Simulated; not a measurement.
# ZnS (F-43m): V_S-H, q = +2

Aim: the structure, spin and electronic states of V_S-H in ZnS (F-43m) with charge +2. The model is a cell of 54 host atoms with 1 S taken out and 1 H put in.

Calculated with an electronic-structure code; plane-wave PAW DFT, r2SCAN; relaxation and single points of a defect supercell at fixed charge in a uniform background.

### Step 1. The structure

The cell holds 54 atoms: 27 Zn, 26 S and 1 H. Its edges and angles: a = 11.435 Å, b = 11.435 Å, c = 11.435 Å, α = 60.0°, β = 60.0°, γ = 60.0°. It derives from ZnS (space group F-43m). Nearest the centre at fractional (0.250, 0.583, 0.583): H54 at 0.63 Å, Zn34 at 2.33 Å, Zn16 at 2.33 Å, Zn32 at 2.33 Å, Zn28 at 2.33 Å, S15 at 3.81 Å, S11 at 3.81 Å, S51 at 3.81 Å. The cell carries charge +2.

Coordinates:

```xyz
54
Lattice="0.0000 8.0855 8.0855 8.0855 0.0000 8.0855 8.0855 8.0855 0.0000" Properties=species:S:1:pos:R:3 pbc="T T T"
Zn    0.0000    0.0000    0.0000
S     4.0427    4.0427    4.0427
Zn    2.6952    2.6952    0.0000
S     6.7379    6.7379    4.0427
Zn    5.3903    5.3903    0.0000
S     9.4331    9.4331    4.0427
Zn    2.6952    0.0000    2.6952
S     6.7379    4.0427    6.7379
Zn    5.3903    2.6952    2.6952
Zn    8.0855    5.3903    2.6952
S    12.1282    9.4331    6.7379
Zn    5.3903    0.0000    5.3903
S     9.4331    4.0427    9.4331
Zn    8.0855    2.6952    5.3903
S    12.1282    6.7379    9.4331
Zn   10.7806    5.3903    5.3903
S    14.8234    9.4331    9.4331
Zn    0.0000    2.6952    2.6952
S     4.0427    6.7379    6.7379
Zn    2.6952    5.3903    2.6952
S     6.7379    9.4331    6.7379
Zn    5.3903    8.0855    2.6952
S     9.4331   12.1282    6.7379
Zn    2.6952    2.6952    5.3903
S     6.7379    6.7379    9.4331
Zn    5.3903    5.3903    5.3903
S     9.4331    9.4331    9.4331
Zn    8.0855    8.0855    5.3903
S    12.1282   12.1282    9.4331
Zn    5.3903    2.6952    8.0855
S     9.4331    6.7379   12.1282
Zn    8.0855    5.3903    8.0855
S    12.1282    9.4331   12.1282
Zn   10.7806    8.0855    8.0855
S    14.8234   12.1282   12.1282
Zn    0.0000    5.3903    5.3903
S     4.0427    9.4331    9.4331
Zn    2.6952    8.0855    5.3903
S     6.7379   12.1282    9.4331
Zn    5.3903   10.7806    5.3903
S     9.4331   14.8234    9.4331
Zn    2.6952    5.3903    8.0855
S     6.7379    9.4331   12.1282
Zn    5.3903    8.0855    8.0855
S     9.4331   12.1282   12.1282
Zn    8.0855   10.7806    8.0855
S    12.1282   14.8234   12.1282
Zn    5.3903    5.3903   10.7806
S     9.4331    9.4331   14.8234
Zn    8.0855    8.0855   10.7806
S    12.1282   12.1282   14.8234
Zn   10.7806   10.7806   10.7806
S    14.8234   14.8234   14.8234
H     9.7986    7.1034    7.1034
```

Known beforehand: the electronic dielectric constant, 6.09, and the static one, 9.21, computed on the host (DFPT, PBEsol, on the r2SCAN cell), and a cell off the functional's own equilibrium shifts the ionic part.

The cell's shortest repeat is 11.4 Å.

The total moment is held at 1 μB.

### Step 2. Relaxing the atoms, r2SCAN

Random displacements of about 0.05 Å break the site symmetry at the start, so that the relaxation can reach a distorted minimum if there is one. Forces are taken at one point at (¼, ¼, ¼). The cell holds 2 electrons fewer than the neutral one, with a uniform background that keeps it neutral on the whole. The electron count is odd, so at least one spin is unpaired; this run locks the moment at 1 μB.

File qp2_M1.relax/input.yaml:

```yaml
crystal:
  lattice:
    - [0.0, 2.69516123, 2.69516123]
    - [2.69516123, 0.0, 2.69516123]
    - [2.69516123, 2.69516123, 0.0]
  atoms:
    - { symbol: Zn, position: [0.0, 0.0, 0.0] }
    - { symbol: S, position: [0.75, 0.75, 0.75] }
  supercell: [3, 3, 3]
  defects:
    - { vacancy: 9 }
    - { interstitial: { symbol: H, position: [0.272605, 0.605938, 0.605938] } }
total_charge: 2
basis:
  ecutwfc: 500
  xc_grid: 2
hamiltonian:
  xc: r2scan
  pseudopotentials: { kind: paw, paw: { folder: soft_1 } }
kpoints:
  mp_grid: { grid: [1, 1, 1], shift: [0.25, 0.25, 0.25] }
magnetization:
  spin_polarized: true
  initial_magnetization: 1
  spin_locking: { lock_magnetization: hard }
scf:
  occupations: { method: fixed }
  max_iter: 100
output:
  forces: true
  charged_corrections:
    epsilon: 6.09
    static_epsilon: 9.21
    defect_position: [0.25, 0.583333, 0.583333]
relax:
  f_tol: 0.02
  max_steps: 80
  random_displacement: { amplitude: 0.05, seed: 9912 }
checkpoint:
  write: "../qp2_M1.relax.run"
  compress: false
  write_wavefunctions: true
  write_every: 100000
```

Launch:

```console
$ dft run input.yaml --threads 4 --pin off --max-ram 15073MiB --backend cpu --events-out ev --progress --plain --runs-dir out
```

Numbers of over 12 decimals in the logs are rounded to 6 here.

What it wrote:

```text
[... repeated set-up lines and file paths are left out, and long positions are rounded to six places ...]
Warning: This run holds its total moment fixed (magnetization.spin_locking.lock_magnetization: hard) and mixes its density by anderson or broyden (scf.mixing.algorithm, typed or taken by auto). [...]
Engine: dft, aarch64-unknown-linux-gnu
Pseudopotentials: kind: paw
Pseudopotential: Zn, paw, valence charge 12, recommended cutoff 500 eV (meta_gga), soft_1/Zn.paw
Pseudopotential: S, paw, valence charge 6, recommended cutoff 500 eV (meta_gga), soft_1/S.paw
Pseudopotential: H, paw, valence charge 1, recommended cutoff 500 eV (meta_gga), soft_1/H.paw
Functional definition: r2SCAN
  parameter k0 = 0.174
  parameter k1 = 0.065
  parameter a1 = 4.9479
  exchange = r2scan_x(k0 = k0, k1 = k1, a1 = a1)
  correlation = r2scan_c
Crystal: 54 atoms, lattice volume = 1057.178 Å³
Basis set: ecut = 500 eV, 26813 PW (Γ), exchange–correlation on 180×180×180 points (8 copies of the dense FFT grid, shifted against one another)
Bands: 294, of which v1, the nominal top of the filled ones, is band 240 counted from 1 (239 counted from 0)
Symmetry: 1 space group operations
k-points: 1
Non-local potential: Zn, projectors of the file, l = 0: 2, l = 1: 2, l = 2: 3, l = 3: 1
Non-local potential: S, projectors of the file, l = 0: 2, l = 1: 2, l = 2: 1
Non-local potential: H, projectors of the file, l = 0: 2, l = 1: 1
PAW form: soft (Blöchl's): semilocal exchange-correlation on the pseudo side does not see the compensation charge
PAW frozen core: Zn, regenerated for the run's functional (the file was generated under x = pbe(κ = 0.804, μ = 0.219515), c = pbe(β = 0.066725))
PAW frozen core: S, regenerated for the run's functional (the file was generated under x = pbe(κ = 0.804, μ = 0.219515), c = pbe(β = 0.066725))
PAW one-centre angular grid: Zn, 590 points (default); XC on 160 Gauss nodes
PAW one-centre angular grid: S, 302 points (default); XC on 160 Gauss nodes
PAW one-centre angular grid: H, 302 points (default); XC on 160 Gauss nodes
Initial density: superposition of atomic densities (chi_scale 0.1, normalization cell, long waves kept (reshape's long-wave potential 0.15 eV rms))
Starting moments: Σ|m| = 1 μB on 54 of 54 sites
Initial wavefunctions: pseudopotential atomic-orbital guess
Functional: x = r2scan, c = r2scan; τ floored in thin density (d = 2e-4 eV/Å³)
SCF iter   1: F=—  HF=-113424.072702 eV  |F-HF|=—  |Δ(HF+E_count)|=         —  Δρ=3.53e-2 (↑3.37e-2 ↓3.53e-2)  dr2=2.71e1  dr2_τ=8.98e-2  dr2_m=1.98e-2  M=1.000 μB ∫|m|=1.029 μB  β_m=1.20  ethr=3.10e-3  ⟨swp⟩=5.0  Hψ=2137  notcnv=0  defer=100
preconditioner: auto → Resta (q_TF=auto, 2.391 Å⁻¹)  ε∞=5.3  [insulator: Δε(μ)=0.006 eV  Ē_g=12.079 eV  n_scr=258 (ndim 8)  ℏωp=25.0 eV  f_vac=0.001  ε∞_Penn≈5.3]
spin=Collinear: Resta preconditioning applied to the charge; magnetization (m = ρ↑ − ρ↓) channel mixes plain (no charge-response kernel on spin).
SCF iter   2: F=—  HF=-113419.421499 eV  |F-HF|=—  |Δ(HF+E_count)|=    4.65e0  Δρ=1.85e-2 (↑1.85e-2 ↓1.81e-2)  dr2=8.97e0  dr2_τ=1.67e-2  dr2_m=1.01e-3  M=1.000 μB ∫|m|=1.174 μB  β_m=1.20  ethr=3.10e-3  ⟨swp⟩=2.0  Hψ=1073  notcnv=0  defer=103  κ⁻¹=1.0e0(r=1)
SCF iter   3: F=—  HF=-113418.701978 eV  |F-HF|=—  |Δ(HF+E_count)|=   7.20e-1  Δρ=6.14e-3 (↑6.05e-3 ↓6.14e-3)  dr2=1.53e0  dr2_τ=3.47e-3  dr2_m=1.34e-3  M=1.000 μB ∫|m|=1.219 μB  β_m=1.20  ethr=1.87e-3  ⟨swp⟩=3.0  Hψ=1073  notcnv=0  defer=103  κ⁻¹=1.6e-2(r=2)
SCF iter   4: F=—  HF=-113418.704739 eV  |F-HF|=—  |Δ(HF+E_count)|=   2.76e-3  Δρ=2.58e-3 (↑1.89e-3 ↓2.58e-3)  dr2=1.36e-1  dr2_τ=1.31e-3  dr2_m=3.34e-3  M=1.000 μB ∫|m|=1.178 μB  β_m=1.20  ethr=3.20e-4  ⟨swp⟩=3.0  Hψ=970  notcnv=0  defer=105  κ⁻¹=5.9e-3(r=3)
SCF iter   5: F=—  HF=-113418.773477 eV  |F-HF|=—  |Δ(HF+E_count)|=   6.87e-2  Δρ=2.03e-3 (↑2.02e-3 ↓2.03e-3)  dr2=9.09e-2  dr2_τ=4.01e-4  dr2_m=2.89e-4  M=1.000 μB ∫|m|=1.185 μB  β_m=1.20  ethr=2.85e-5  ⟨swp⟩=3.0  Hψ=970  notcnv=0  defer=105  κ⁻¹=9.0e-4(r=4)
SCF iter   6: F=—  HF=-113418.760165 eV  |F-HF|=—  |Δ(HF+E_count)|=   1.33e-2  Δρ=7.65e-4 (↑5.49e-4 ↓7.65e-4)  dr2=1.52e-2  dr2_τ=4.96e-5  dr2_m=3.55e-4  M=1.000 μB ∫|m|=1.201 μB  β_m=1.20  ethr=1.90e-5  ⟨swp⟩=3.0  Hψ=748  notcnv=0  defer=105  κ⁻¹=3.0e-4(r=5)
SCF iter   7: F=—  HF=-113418.757618 eV  |F-HF|=—  |Δ(HF+E_count)|=   2.55e-3  Δρ=6.26e-4 (↑4.18e-4 ↓6.26e-4)  dr2=9.52e-3  dr2_τ=1.81e-5  dr2_m=1.84e-4  M=1.000 μB ∫|m|=1.201 μB  β_m=1.20  ethr=3.17e-6  ⟨swp⟩=2.0  Hψ=951  notcnv=0  defer=105  κ⁻¹=7.5e-5(r=6)
SCF iter   8: F=—  HF=-113418.760178 eV  |F-HF|=—  |Δ(HF+E_count)|=   2.56e-3  Δρ=5.35e-4 (↑3.42e-4 ↓5.35e-4)  dr2=7.80e-3  dr2_τ=8.07e-6  dr2_m=1.19e-4  M=1.000 μB ∫|m|=1.197 μB  β_m=1.20  ethr=1.99e-6  ⟨swp⟩=2.0  Hψ=1070  notcnv=0  defer=105  κ⁻¹=1.2e-5(r=7)
SCF iter   9: F=—  HF=-113418.759728 eV  |F-HF|=—  |Δ(HF+E_count)|=   4.50e-4  Δρ=3.99e-4 (↑3.00e-4 ↓3.99e-4)  dr2=5.34e-3  dr2_τ=4.95e-6  dr2_m=3.82e-5  M=1.000 μB ∫|m|=1.199 μB  β_m=1.20  ethr=1.63e-6  ⟨swp⟩=2.0  Hψ=967  notcnv=0  defer=105  κ⁻¹=1.1e-5(r=8)
SCF iter  10: F=—  HF=-113418.758118 eV  |F-HF|=—  |Δ(HF+E_count)|=   1.61e-3  Δρ=3.17e-4 (↑1.48e-4 ↓3.17e-4)  dr2=9.23e-4  dr2_τ=1.05e-5  dr2_m=3.62e-4  M=1.000 μB ∫|m|=1.192 μB  β_m=1.20  ethr=1.11e-6  ⟨swp⟩=2.0  Hψ=960  notcnv=0  defer=105  κ⁻¹=1.2e-5(r=8)
SCF iter  11: F=—  HF=-113418.758690 eV  |F-HF|=—  |Δ(HF+E_count)|=   5.73e-4  Δρ=4.88e-4 (↑5.47e-5 ↓4.88e-4)  dr2=2.20e-3  dr2_τ=1.49e-5  dr2_m=6.21e-4  M=1.000 μB ∫|m|=1.200 μB  β_m=1.20  ethr=1.93e-7  ⟨swp⟩=2.0  Hψ=959  notcnv=0  defer=105  κ⁻¹=5.3e-5(r=8)
SCF iter  12: F=—  HF=-113418.759483 eV  |F-HF|=—  |Δ(HF+E_count)|=   7.92e-4  Δρ=4.80e-4 (↑5.76e-5 ↓4.80e-4)  dr2=2.26e-3  dr2_τ=1.39e-5  dr2_m=5.75e-4  M=1.000 μB ∫|m|=1.196 μB  β_m=1.20  ethr=1.93e-7  ⟨swp⟩=2.0  Hψ=967  notcnv=0  defer=105  κ⁻¹=2.2e-4(r=8)
SCF iter  13: F=—  HF=-113418.759921 eV  |F-HF|=—  |Δ(HF+E_count)|=   4.38e-4  Δρ=4.54e-4 (↑5.71e-5 ↓4.54e-4)  dr2=2.05e-3  dr2_τ=1.25e-5  dr2_m=5.14e-4  M=1.000 μB ∫|m|=1.193 μB  β_m=1.20  ethr=1.93e-7  ⟨swp⟩=2.0  Hψ=947  notcnv=0  defer=105  κ⁻¹=1.7e-5(r=8)
SCF iter  14: F=—  HF=-113418.760683 eV  |F-HF|=—  |Δ(HF+E_count)|=   7.63e-4  Δρ=3.91e-4 (↑5.85e-5 ↓3.91e-4)  dr2=1.53e-3  dr2_τ=9.19e-6  dr2_m=3.80e-4  M=1.000 μB ∫|m|=1.189 μB  β_m=1.20  ethr=1.93e-7  ⟨swp⟩=2.5  Hψ=968  notcnv=0  defer=105  κ⁻¹=1.6e-4(r=8)
[...]
SCF iter   6: F=—  HF=-113419.886528 eV  |F-HF|=—  |Δ(HF+E_count)|=   6.98e-4  Δρ=7.85e-5 (↑1.55e-5 ↓7.85e-5)  dr2=4.75e-5  dr2_τ=3.21e-7  dr2_m=1.62e-5  M=1.000 μB ∫|m|=1.195 μB  β_m=1.20  ethr=9.52e-9  ⟨swp⟩=2.0  Hψ=968  notcnv=0  defer=99  κ⁻¹=9.4e-4(r=5)
SCF iter   7: F=—  HF=-113419.886566 eV  |F-HF|=—  |Δ(HF+E_count)|=   3.83e-5  Δρ=4.98e-5 (↑1.27e-5 ↓4.98e-5)  dr2=2.39e-5  dr2_τ=1.35e-7  dr2_m=6.05e-6  M=1.000 μB ∫|m|=1.195 μB  β_m=1.20  ethr=9.52e-9  ⟨swp⟩=2.0  Hψ=968  notcnv=0  defer=99  κ⁻¹=4.4e-4(r=6)
SCF iter   8: F=—  HF=-113419.886586 eV  |F-HF|=—  |Δ(HF+E_count)|=   1.97e-5  Δρ=1.45e-5 (↑8.88e-6 ↓1.45e-5)  dr2=6.26e-6  dr2_τ=1.57e-8  dr2_m=3.06e-7  M=1.000 μB ∫|m|=1.194 μB  β_m=1.20  ethr=5.00e-9  ⟨swp⟩=2.5  Hψ=1208  notcnv=0  defer=99  κ⁻¹=1.1e-4(r=7)
SCF iter   9: F=—  HF=-113419.886587 eV  |F-HF|=—  |Δ(HF+E_count)|=   1.20e-6  Δρ=6.15e-6 (↑6.15e-6 ↓5.16e-6)  dr2=1.67e-6  dr2_τ=4.32e-9  dr2_m=5.80e-8  M=1.000 μB ∫|m|=1.194 μB  β_m=1.20  ethr=1.31e-9  ⟨swp⟩=2.0  Hψ=968  notcnv=0  defer=99  κ⁻¹=7.0e-5(r=8)
SCF iter  10: F=—  HF=-113419.886587 eV  |F-HF|=—  |Δ(HF+E_count)|=   3.54e-7  Δρ=3.54e-6 (↑2.80e-6 ↓3.54e-6)  dr2=5.03e-7  dr2_τ=1.24e-9  dr2_m=1.86e-8  M=1.000 μB ∫|m|=1.194 μB  β_m=1.20  ethr=3.49e-10  ⟨swp⟩=2.0  Hψ=638  notcnv=0  defer=99  κ⁻¹=1.0e-4(r=8)
SCF iter  11: F=—  HF=-113419.886587 eV  |F-HF|=—  |Δ(HF+E_count)|=   9.62e-8  Δρ=1.38e-6 (↑1.12e-6 ↓1.38e-6)  dr2=6.58e-8  dr2_τ=5.34e-10  dr2_m=3.76e-9  M=1.000 μB ∫|m|=1.194 μB  β_m=1.20  ethr=2.09e-11  ⟨swp⟩=2.0  Hψ=2043  notcnv=0  κ⁻¹=4.4e-5(r=8)
SCF iter  12: F=-113419.886587 eV  HF=-113419.886587 eV  |F-HF|=9.71e-9  |Δ(HF+E_count)|=   2.96e-8  Δρ=7.01e-7 (↑6.74e-7 ↓7.01e-7)  dr2=2.32e-8  dr2_τ=8.56e-11  dr2_m=1.66e-10  M=1.000 μB ∫|m|=1.194 μB  ethr=1.37e-11  ⟨swp⟩=3.0  Hψ=1554  notcnv=0
SCF 15 converged in 12 iterations: F = -113419.886587 eV  dr2 = 2.32e-8
relax step  15: F+E_penalty+E_count = -113419.88658732 eV  Δ(F+E_penalty+E_count) = -1.015e-3 eV  max|allowed force component| = 9.296e-3 eV/Å  Δτ_max = 0.0058 Å  (12 SCF iters, accepted)
NSCF: frozen V_eff on 1 k-points
the band table was solved once a step of the walk had ended and its energy, with any forces and stress, was formed, with the checks that follow a solve (2558 applications of the Hamiltonian). They found nothing against the state; [...]
iter 1 solved again at ethr=4.84e-12 eV; its pass at ethr=3.10e-3 eV (dr2=2.32e-8 eV) is discarded
SCF iter   1: F=—  HF=-113419.886587 eV  |F-HF|=—  |Δ(HF+E_count)|=         —  Δρ=7.01e-7 (↑6.73e-7 ↓7.01e-7)  dr2=2.31e-8  dr2_τ=8.50e-11  dr2_m=1.70e-10  M=1.000 μB ∫|m|=1.194 μB  β_m=1.20  ethr=4.84e-12  ⟨swp⟩=2.0  Hψ=2115  notcnv=0
SCF iter   2: F=-113419.886587 eV  HF=-113419.886587 eV  |F-HF|=6.33e-9  |Δ(HF+E_count)|=   7.57e-9  Δρ=5.25e-7 (↑5.09e-7 ↓5.25e-7)  dr2=1.38e-8  dr2_τ=3.84e-11  dr2_m=1.30e-11  M=1.000 μB ∫|m|=1.194 μB  ethr=4.83e-12  ⟨swp⟩=2.5  Hψ=1076  notcnv=0
SCF 16 converged in 2 iterations: F = -113419.886587 eV  dr2 = 1.38e-8
NSCF: frozen V_eff on 1 k-points
the band table was solved once a step of the walk had ended and its energy, with any forces and stress, was formed, with the checks that follow a solve (1809 applications of the Hamiltonian). They found nothing against the state; [...]
SCF converged after 2 iterations
Stability not checked: this state was not tested for a lower state beside it, because the mixer in use, unlike msr1, does not test its closes by its own steps (another_mixer; see scf.mixing.algorithm and scf.lower_state_search)
Magnetization: 1.0000 μB (240.0000 up, 239.0000 down)
Absolute magnetization: 1.1998 μB (∫|ρ↑−ρ↓|, with the PAW one-centre terms)
Spin contamination: 0.0009 ħ² per cell (⟨S²⟩ above its minimum at these occupations)
Per-site moments (μB) at R_I (Å): [(0.00634415, 0.955435), (0.031901, 0.955240), (0.00306655, 0.953497), [... 51 left out ...]
Free energy (F): -113419.886587 eV
Harris-Foulkes:  -113419.886587 eV  (|F-HF|=6.33e-9)
Internal energy: -113419.886587 eV  (E = F + TS)
E sigma→0 (E₀):  -113419.886587 eV
Fermi energy:    5.314719 (↑ 5.296792, ↓ 5.314719) eV
--- Per-component energies (eV) ---
  E_band       = -133.869437
  E_kinetic    = 6682.125751
  E_local      = -61745.152498  (includes V_loc(G=0)·N_el)
  E_nonlocal   = 23194.183035
  E_hartree    = 23637.027939
  E_xc         = -4059.748411
  E_vxc        = -3685.588520  (∫ρ·V_xc dr)
  E_paw        = -67776.953285  (= ΣΔE_a)
  E_vpaw       = -12032.400125  (= ΣTr[D̂ρ^β])
  E_aug_tail   = 0.001839  (compensation charges beyond the density's cutoff)
  E_vtau       = 178.906005  (kinetic-family band-sum trace: ∫τ·v_τ [+ j·A + Jᵃ·Aᵃ] dr)
  E_ewald      = -33343.586367
  E_core_change = -7.784590  (= ΣΔE_core)
  E_smearing   = -0.000000  (= −TS)
  E_closure    = -0.000000  (closes the sum)
  E_deformation_potential = 23.451658  (in the stress; not in F)
  Σ components = -113419.886587   (vs F -113419.886587, Δ=0.00e0)
--- Forces (eV/Å), atoms counted from 1 ---
  atom   1  Zn     0.00414444    -0.00661079     0.00182868
  atom   2  S     -0.00069090     0.00773922    -0.00206347
  [... 8 atoms left out ...]
  atom  11  S     -0.00072886     0.00929760    -0.00408427
  [... 3 atoms left out ...]
  atom  15  S      0.00128669     0.00345146     0.00056240
  atom  16  Zn    -0.00338116     0.00019637     0.00053950
  [... 10 atoms left out ...]
  atom  27  S      0.00110793     0.00675062    -0.00291744
  atom  28  Zn    -0.00019714    -0.00204045     0.00100062
  [... 3 atoms left out ...]
  atom  32  Zn     0.00031455     0.00012527     0.00113996
  [... 1 atom left out ...]
  atom  34  Zn    -0.00306871    -0.00485311     0.00113500
  [... 12 atoms left out ...]
  atom  47  S      0.00062023     0.00164744    -0.00501216
  [... 3 atoms left out ...]
  atom  51  S      0.00106809    -0.00040621     0.00048898
  [... 2 atoms left out ...]
  atom  54  H      0.00055170     0.00182691    -0.00000058
  max |Σ_I F_I| component: 1.85e-3 eV/Å
--- Charged-cell corrections in eV (Makov–Payne, q = +2.000 e, ε = 9.210) ---
  F (periodic)     = -113419.886587  (uncorrected; the corrections below are reported, never added to it)
  E_corr1          = +0.886569  (monopole, q²α_M/2εL)
  F Makov-Payne    = -113419.000019  (F + E_corr1; no measured alignment; for a localised charge, not one spread in a band: unchecked)
  no potential alignment in this run, which stands beside a crystal: run the host's input off dft write-host-input, and read the two finished runs by dft place-levels (neither reads a slab, a wire or a sheet, whose cell leaves a vacuum)
--- Band table (eV) ---
  k-point 0 ↑: bands = ["-8.2522", "-7.8832", "-7.7560", "-7.7051", [... 286 left out ...] "12.5646", "12.7449", "12.7968", "12.8176"]
  k-point 0 ↓: bands = ["-8.2165", "-7.8451", "-7.7234", "-7.6718", [... 286 left out ...] "12.5787", "12.7579", "12.8082", "12.8292"]
--- Relaxed structure (15 steps of the walk, 13 accepted, 0 SCFs on fresh bases) ---
  F+E_penalty+E_count = -113419.88658732 eV   max|allowed force component| = 9.296e-3 eV/Å
  atoms:
    - { symbol: Zn, position: [-0.000729, 0.000341, 0.000873] }
    - { symbol: S, position: [0.249108, 0.250967, 0.250807] }
    [... 8 atoms left out ...]
    - { symbol: S, position: [0.246896, 0.583657, 0.916613] }
    [... 3 atoms left out ...]
    - { symbol: S, position: [0.247015, 0.916689, 0.583452] }
    - { symbol: Zn, position: [0.020402, 0.668387, 0.668260] }
    [... 10 atoms left out ...]
    - { symbol: S, position: [0.569858, 0.587240, 0.587607] }
    - { symbol: Zn, position: [0.351919, 0.280944, 0.682967] }
    [... 3 atoms left out ...]
    - { symbol: Zn, position: [0.351610, 0.682921, 0.281296] }
    [... 1 atom left out ...]
    - { symbol: Zn, position: [0.311586, 0.667336, 0.667633] }
    [... 12 atoms left out ...]
    - { symbol: S, position: [0.920908, 0.583889, 0.917199] }
    [... 3 atoms left out ...]
    - { symbol: S, position: [0.920806, 0.917297, 0.583791] }
    [... 2 atoms left out ...]
    - { symbol: H, position: [0.208172, 0.625651, 0.625120] }
```

Run time: 23 min. Hardware: 4 threads of Arm Neoverse V2, shared host; peak memory 4.9 GiB.

Step by step:

```csv
step,energy less that of the first step (eV),largest force component (eV/Å)
1,0.0000,1.0394
2,-0.6944,0.5270
3,-0.9791,0.2368
4,-0.9940,0.0836
5,-0.9983,0.0223
6,-0.9987,0.0130
7,-0.9990,0.0128
8,-1.0048,0.0576
9,-1.0429,0.1509
10,-1.0869,0.2023
11,-1.1166,0.0611
12,-1.1103,0.1027
13,-1.1231,0.0230
14,-1.1199,0.0697
15,-1.1241,0.0093
```

Relaxation steps 12, 14 were tried and not accepted.

The atoms that moved most (Å, from the sites as typed, ahead of the random displacement, the mean shift of all atoms taken out):

```csv
atom,dx,dy,dz,length
H54,0.308,-0.365,-0.358,0.597
Zn28,-0.299,0.283,-0.270,0.492
Zn32,-0.296,-0.272,0.282,0.491
Zn16,0.020,0.179,0.182,0.256
Zn34,0.006,-0.167,-0.167,0.236
S45,0.066,0.105,0.106,0.164
S27,0.059,-0.073,-0.074,0.120
Zn40,-0.051,0.046,0.003,0.069
```

The largest force component ends at 0.0093 eV/Å, within the tolerance of 0.02 eV/Å. The energy fell by 1.12 eV, counted from the randomly displaced start.

Neighbours of the ideal centre at the end:

```csv
atom,distance (Å)
H54,0.680
Zn16,2.150
Zn34,2.151
Zn32,2.820
Zn28,2.823
S45,3.666
S27,3.705
S47,3.791
S51,3.792
S11,3.795
S15,3.796
S6,3.819
S13,3.820
S8,3.843
S4,3.843
S25,3.844
```

Neighbours of the added atoms: H54: Zn16 1.80, Zn34 1.80, Zn32 3.26 Å.

(Continued in part 2 of 2.)

[Logs are printed without paths, hosts, clocks, repeated set-up lines and the standing remarks that a program may print on its own settings, such as how far it seeks lower states.]

[Hosts, paths, dates, database ids (printed as entryN), source tags and the programs' standing remarks are cut or masked in the printed files.]

[A defect's name tells the site on which it was built; relaxed atoms can leave that site.]

[For some hosts the program warned that the k-mesh of the response run may be too coarse for force constants and the static dielectric constant; such warnings are not shown here.]
